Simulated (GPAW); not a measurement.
Two runs on K2Se (Fm-3m).

Symmetry: Fm-3m, No. 225, cubic system. Conventional cell: a = 7.676 Å, b = 7.676 Å, c = 7.676 Å, α = 90.00°, β = 90.00°, γ = 90.00°. K has 4 Se at 3.32 Å nearest. Nearest to Se lie 8 K at 3.32 Å. Farther neighbours and most contacts between anions are not listed.

```
K Se
1.0
     0.00000    3.83800    3.83800
     3.83800    0.00000    3.83800
     3.83800    3.83800    0.00000
K Se
2 1
Direct
  0.25000 0.25000 0.25000
  0.75000 0.75000 0.75000
  0.00000 0.00000 0.00000
```

The cell and positions come from the Crystallography Open Database and are kept as given unless a step says otherwise.

The first (GPAW, G0W0 on LDA, PAW, 2×2×2 mesh, 176 bands, screening to 78 eV, Godby-Needs plasmon pole) moved the gap on the mesh from 1.90 eV to 3.51 eV.

**Question.** What gap does the second give (GPAW, one-shot PBE0 on LDA, PAW, 2×2×2 mesh, static)?

3.82 eV, that is +0.30 eV from the first. A hybrid holds a fixed share of exchange, and no screening is computed.

The 2×2×2 mesh is coarse for this cell, which bears on the long-range parts of exchange and screening.

Wall times in the study that this comes from, which may hold more runs than are used here (GPAW, K2Se, 3 atoms, cutoff 450 eV), on shared hosts:

| run | level | k-mesh | bands | screening cutoff | frequencies | hardware | wall time |
| --- | --- | --- | --- | --- | --- | --- | --- |
| SCF | LDA | 6×6×6 | – | – | – | 4 MPI ranks of Arm Neoverse V2 | 8.3 s |
| states at fixed density | LDA | 2×2×2 | 390 | – | – | 3 MPI ranks of Arm Neoverse V2 | 17 s |
| G0W0 | LDA | 2×2×2 | 176 | 78 eV | plasmon pole | 4 MPI ranks of Arm Neoverse V2 | 10 s |
| hybrid levels | PBE0 on LDA | 2×2×2 | – | – | – | 4 MPI ranks of Arm Neoverse V2 | 2.3 s |

Each time is that of one step. Some steps read the files of earlier runs, which need not all be listed here.

[Paths, hosts, dates, memory and timing lines, banners, echoed tables and standing remarks are left out of the program output.]

[Logs are printed without paths, hosts, clocks, repeated set-up lines and the standing remarks that a program may print on its own settings, such as how far it seeks lower states.]

[Runs of the session that timed out or met a known fault of the program may be left out.]

[Hosts, paths, dates, database ids (printed as entryN), source tags and the programs' standing remarks are cut or masked in the printed files.]
